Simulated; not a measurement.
# CdO (Monteponite, Fm-3m): the cell at rest

Task: relax CdO (Monteponite, Fm-3m) tightly.

Calculated with an electronic-structure code; DFT PBE+D3(BJ), scalar-relativistic, plane waves, PAW.

Report form: the programs' logs are mostly left out.

## 1. Starting point

The structure is cubic, space group Fm-3m (No. 225). Conventional cell: a = 4.699 Å, b = 4.699 Å, c = 4.699 Å, α = 90.00°, β = 90.00°, γ = 90.00°. Cd has 6 O at 2.35 Å nearest. Nearest to O lie 6 Cd at 2.35 Å. Farther neighbours and most contacts between anions are not listed.

## 2. Probe on a coarse mesh

First a cheap look: the gap decides the mesh and the occupations, the pressure tells how far the cell has to move.

Contents of input.yaml:

```yaml
crystal:
  lattice:
    - [0.0, 2.3495, 2.3495]
    - [2.3495, 0.0, 2.3495]
    - [2.3495, 2.3495, 0.0]
  atoms:
    - { symbol: Cd, position: [0.0, 0.0, 0.0] }
    - { symbol: O, position: [0.5, 0.5, 0.5] }
kpoints:
  mp_grid: { grid: [6, 6, 6] }
hamiltonian:
  xc: pbe
  dispersion: d3bj
scf:
  occupations: { method: gaussian, width: 0.1 }
output:
  forces: true
  stress: true
  eigenvalues: true
```

On the command line:

```bash
$ dft run input.yaml --threads 4 --pin off --max-ram 7168MiB --backend cpu --events-out ev --progress --plain --runs-dir out
```

Run time: 0.51 s. Hardware: 4 threads of Arm Neoverse N1, shared host; peak memory 0.27 GiB.

This step gave:

| Quantity | Value |
| --- | --- |
| pressure | 2.521 GPa |
| volume per atom | 12.97 Å³ |
| gap on the k-mesh | 0 eV |

The coarse mesh shows no gap and a pressure of 2.5 GPa.

## 3. Relaxation

Harmonic phonons are second derivatives at a point where the forces vanish, and they are wanted at zero stress, so atoms and cell are relaxed first.

input.yaml, the sections that differ from step 2:

```yaml
kpoints:
  mp_grid: { grid: [14, 14, 14] }
output:
  forces: true
  stress: true
  eigenvalues: true
  write_density: true
  write_potential: true
  elf: true
  volumetric_format: npy
relax:
  adjacent_minimum: "off"
  f_tol: 0.005
  max_steps: 80
  cell: { stress_tol: 0.05 }
# crystal, hamiltonian, scf: as in step 2
```

The job ended after 8.1 s (4 threads; peak memory 0.35 GiB).

Relaxation path:

```
step  energy less that of the first step (eV)  largest force component (eV/Å)  pressure (GPa)  volume (Å³)
   1                                   0.0000                          0.0000            2.46        25.94
   2                                  -0.0015                          0.0000           -0.48        26.47
   3                                  -0.0019                          0.0000           -0.01        26.38
  4*                                  -0.0034                          0.0000            0.07        26.38
   5                                  -0.0034                          0.0000            0.00        26.40
  6*                                  -0.0034                          0.0000            0.00        26.40
```

Relaxation steps marked * repeat the geometry before them on a plane-wave basis chosen anew for their cell, so energy and pressure can jump there.

Forces are held to the 48 operations that the run works with; a distortion that breaks them can't arise in this run.

```
conventional cell, symmetrised  before  after  change
                         a (Å)   4.699  4.727  +0.6 %
                         b (Å)   4.699  4.727  +0.6 %
                         c (Å)   4.699  4.727  +0.6 %
              volume (Å³/atom)   12.97  13.20  +1.8 %
```

The relaxed structure:

```xyz
2
Lattice="0.0000 2.3633 2.3633 2.3633 0.0000 2.3633 2.3633 2.3633 0.0000" Properties=species:S:1:pos:R:3 pbc="T T T"
Cd    0.0000    0.0000    0.0000
O     2.3633    2.3633    2.3633
```

Numbers from this step:

```yaml
pressure: 0.002377 GPa
volume_per_atom: 13.20 Å³
```

Electrostatic potential energy in the ac plane of the conventional cell at fractional y = 0.000, with atoms of Cd and O within 0.2 Å of it. With pseudopotentials it is smooth inside the atoms' cores, unlike the true potential.

Values in eV, 13 rows by 14 columns, each cell a mean:
```
-18 -13  -5   9  14  -2 -25 -28 -17  11  13   2 -10 -16
-10  -7   2  12  15  13   0  -4   8  15  14   8  -3  -9
  3   7  12  15  15  15  14  13  14  15  15  13   9   4
 13  14  15  15  13  10   5   4   7  12  15  15  15  14
 -3   8  15  15   9  -3  -9 -10  -6   3  12  15  14   1
-28 -16  11  13   2 -10 -15 -18 -13  -5   9  14  -1 -25
-30 -23   8  13   0 -11 -18 -21 -14  -7   8  14  -8 -29
-20  -5  14  14   5  -7 -12 -14 -10  -2  11  15   7 -15
 10  14  16  15  11   3  -3  -5  -1   8  14  16  15  12
 10  12  14  15  15  13  11  10  12  14  15  15  13  11
 -4   0   8  14  16  15  12  10  14  16  15  12   4  -3
-13 -10  -2  11  15   8 -14 -19  -4  14  14   5  -7 -12
-21 -14  -7   8  14  -7 -29 -30 -23   8  13   0 -11 -18
```
Columns run along a (4.7 Å; values clipped at the 3rd and 97th percentile), rows up along c (4.7 Å), edges of the conventional cell, whose origin can differ from the input's. Atoms in or near the plane, at fractional coordinates: Cd at (0.00, 0.00), Cd at (0.50, 0.50), O at (0.50, 0.00), O at (0.00, 0.50).

Valence density in the ac plane of the conventional cell at fractional y = 0.000, with atoms of Cd and O within 0.2 Å of it. It is the smooth field of the valence electrons, not physical close to the nuclei.

Values in e/Å³, 13 rows by 14 columns, each cell a mean:
```
18  9  2  0  0  2  5  6  3  1  0  1  5 15
 5  3  1  0  0  1  1  2  1  0  0  0  1  4
 1  0  0  0  0  0  0  0  0  0  0  0  0  1
 0  0  0  0  0  0  1  1  0  0  0  0  0  0
 2  1  0  0  0  1  4  5  3  1  0  0  1  1
 5  3  1  0  1  5 14 18  9  2  0  0  2  4
 7  4  1  0  1  6 19 23 12  2  0  0  2  6
 4  2  1  0  1  3  9 11  6  1  0  0  1  3
 1  1  0  0  0  1  2  2  1  0  0  0  0  1
 0  0  0  0  0  0  0  0  0  0  0  0  0  0
 2  1  0  0  0  0  1  1  1  0  0  0  1  2
11  5  1  0  0  1  3  3  2  1  0  1  3  8
23 12  2  0  0  2  6  7  4  1  0  1  6 18
```
Columns run along a (4.7 Å), rows up along c (4.7 Å), edges of the conventional cell, whose origin can differ from the input's. Atoms in or near the plane, at fractional coordinates: Cd at (0.00, 0.00), Cd at (0.50, 0.50), O at (0.50, 0.00), O at (0.00, 0.50).

ELF in the ac plane of the conventional cell at fractional y = 0.000, with atoms of Cd and O within 0.2 Å of it. It is the smooth field of the valence electrons, not physical close to the nuclei.

Values, 13 rows by 14 columns, each cell a mean:
```
0.75 0.58 0.35 0.14 0.42 0.78 0.70 0.62 0.79 0.66 0.19 0.22 0.47 0.69
0.48 0.39 0.22 0.11 0.29 0.63 0.75 0.77 0.72 0.47 0.15 0.15 0.32 0.45
0.21 0.17 0.11 0.08 0.13 0.26 0.34 0.35 0.30 0.18 0.09 0.09 0.14 0.19
0.34 0.29 0.19 0.09 0.09 0.14 0.18 0.20 0.17 0.11 0.08 0.12 0.24 0.32
0.76 0.70 0.47 0.15 0.14 0.31 0.44 0.47 0.38 0.23 0.11 0.28 0.62 0.75
0.62 0.77 0.65 0.20 0.22 0.46 0.67 0.74 0.58 0.35 0.14 0.41 0.78 0.72
0.47 0.75 0.69 0.21 0.24 0.51 0.76 0.84 0.63 0.38 0.15 0.44 0.79 0.60
0.76 0.79 0.59 0.17 0.19 0.40 0.57 0.61 0.49 0.29 0.12 0.37 0.73 0.77
0.61 0.53 0.32 0.11 0.12 0.22 0.31 0.34 0.27 0.16 0.09 0.21 0.45 0.59
0.18 0.16 0.11 0.07 0.09 0.14 0.17 0.18 0.16 0.12 0.08 0.09 0.14 0.18
0.33 0.27 0.16 0.09 0.19 0.43 0.57 0.59 0.52 0.32 0.12 0.11 0.21 0.30
0.60 0.49 0.29 0.13 0.35 0.74 0.78 0.76 0.78 0.58 0.18 0.18 0.40 0.56
0.84 0.63 0.38 0.15 0.44 0.79 0.62 0.47 0.75 0.69 0.21 0.24 0.50 0.75
```
Columns run along a (4.7 Å), rows up along c (4.7 Å), edges of the conventional cell, whose origin can differ from the input's. Atoms in or near the plane, at fractional coordinates: Cd at (0.00, 0.00), Cd at (0.50, 0.50), O at (0.50, 0.00), O at (0.00, 0.50).

In this step the volume went from 12.97 to 13.20 Å³/atom.

## 4. Tight relaxation

Phonons need a cell at rest on their own settings, so the relaxation is repeated with tight tolerances on forces and stress, using the mesh and the filling of the phonon run that follows.

input.yaml, the sections that differ from step 3:

```yaml
crystal:
  lattice:
    - [0.0, 2.3632558382, 2.3632558382]
    - [2.3632558382, 0.0, 2.3632558382]
    - [2.3632558382, 2.3632558382, 0.0]
  atoms:
    - { symbol: Cd, position: [0.0, 0.0, 0.0] }
    - { symbol: O, position: [0.5, 0.5, 0.5] }
kpoints:
  mp_grid: { grid: [16, 16, 16] }
scf:
  occupations: { method: methfessel_paxton, width: 0.15 }
relax:
  adjacent_minimum: "off"
  f_tol: 0.001
  max_steps: 60
  cell: { stress_tol: 0.01 }
# hamiltonian, output: as in step 3
```

Wall time 5.1 s (4 threads); peak memory 0.37 GiB.

Little changed from the start: no atom moved by 0.005 Å and no cell edge by 0.1 %.

This step gave:

| Item | Value |
| --- | --- |
| pressure | 0.002999 GPa |

ELF in the ac plane of the conventional cell at fractional y = 0.000, with atoms of Cd and O within 0.2 Å of it. It is the smooth field of the valence electrons, not physical close to the nuclei.

Ten even steps from '_' (0.07) to '@' (0.85), each cell a mean:
```
%%**--__==@@##**@@##....++%%
++==::__--##@@@@%%++....--++
::..____..--====--..____....
....____________________....
##**--____::------..__..++##
%%@@**....==**##++--__--%%@@
==%%##..::++%%@@##--__==@@**
**@@##....++%%%%**--__==@@##
@@%%++....--++++==::__--##@@
==--..____....::..____..--==
__________........__________
----..__..++####**--____::--
##++--__--%%@@%%@@**....==**
@@##--__==@@**==%%##..::++%%
```
Columns run along a (4.7 Å), rows up along c (4.7 Å), edges of the conventional cell, whose origin can differ from the input's. Atoms in or near the plane, at fractional coordinates: Cd at (0.00, 0.00), Cd at (0.50, 0.50), O at (0.50, 0.00), O at (0.00, 0.50).

Valence density in the ac plane of the conventional cell at fractional y = 0.000, with atoms of Cd and O within 0.2 Å of it. It is the smooth field of the valence electrons, not physical close to the nuclei.

Values in e/Å³, 14 rows by 14 columns, each cell a mean:
```
19 10  2  0  0  2  5  6  3  1  0  1  5 15
 6  3  1  0  0  1  2  2  1  0  0  0  2  5
 1  1  0  0  0  0  0  1  0  0  0  0  0  1
 0  0  0  0  0  0  0  0  0  0  0  0  0  0
 1  1  0  0  0  1  2  3  1  0  0  0  0  1
 4  2  1  0  1  3 10 12  6  1  0  0  1  3
 7  4  1  0  1  6 19 24 12  3  0  1  2  6
 6  3  1  0  1  5 15 19 10  2  0  0  2  5
 2  1  0  0  0  2  5  6  3  1  0  0  1  2
 1  0  0  0  0  0  1  1  1  0  0  0  0  0
 0  0  0  0  0  0  0  0  0  0  0  0  0  0
 3  1  0  0  0  0  1  1  1  0  0  0  1  2
12  6  1  0  0  1  3  4  2  1  0  1  3 10
24 12  3  0  1  2  6  7  4  1  0  1  6 19
```
Columns run along a (4.7 Å), rows up along c (4.7 Å), edges of the conventional cell, whose origin can differ from the input's. Atoms in or near the plane, at fractional coordinates: Cd at (0.00, 0.00), Cd at (0.50, 0.50), O at (0.50, 0.00), O at (0.00, 0.50).

Electrostatic potential energy in the ac plane of the conventional cell at fractional y = 0.000, with atoms of Cd and O within 0.2 Å of it. With pseudopotentials it is smooth inside the atoms' cores, unlike the true potential.

Values in eV, 14 rows by 14 columns, each cell a mean:
```
-18 -13  -6   9  14  -3 -27 -29 -19  11  13   1 -10 -16
-11  -8   1  12  15  13  -3  -8   6  15  14   7  -4 -10
  0   4  11  14  16  15  14  14  15  16  15  13   7   1
 12  14  15  15  14  12   9   8  10  13  15  15  14  13
  8  14  16  15  11   1  -6  -7  -3   6  13  16  15  11
-23  -8  14  14   4  -8 -13 -14 -11  -3  10  15   6 -19
-30 -23   8  12   0 -11 -18 -21 -14  -7   8  14  -8 -29
-29 -19  11  13   1 -10 -16 -18 -13  -6   9  14  -3 -27
 -8   6  15  14   7  -4 -10 -11  -8   1  12  15  13  -3
 14  15  16  15  13   7   1   0   4  11  14  16  15  14
  8  10  13  15  15  14  13  12  14  15  15  14  12   9
 -7  -3   6  13  16  15  11   8  14  16  15  11   1  -6
-14 -11  -3  10  15   6 -19 -23  -8  14  14   4  -8 -13
-21 -14  -7   8  14  -8 -29 -30 -23   8  12   0 -11 -18
```
Columns run along a (4.7 Å; values clipped at the 3rd and 97th percentile), rows up along c (4.7 Å), edges of the conventional cell, whose origin can differ from the input's. Atoms in or near the plane, at fractional coordinates: Cd at (0.00, 0.00), Cd at (0.50, 0.50), O at (0.50, 0.00), O at (0.00, 0.50).

The forces vanish by symmetry and the pressure is 0.003 GPa, within the tolerances set. The cell now holds 13.20 Å³/atom.

## 5. Summary of results

```
space group after relaxation (within 0.01 Å) : Fm-3m
lattice constant a                           : 4.726 Å
lattice constant b                           : 4.726 Å
lattice constant c                           : 4.726 Å
volume per atom                              : 13.2 Å³
```

What this shows: The forces vanish by symmetry and the pressure is 0.003 GPa, within the tolerances set. The cell now holds 13.20 Å³/atom. The relaxation keeps the symmetry of its start, so it says nothing on stability against lower symmetry.

[Logs are printed without paths, hosts, clocks, repeated set-up lines and the standing remarks that a program may print on its own settings, such as how far it seeks lower states.]

[Hosts, paths, dates, database ids (printed as entryN), source tags and the programs' standing remarks are cut or masked in the printed files.]
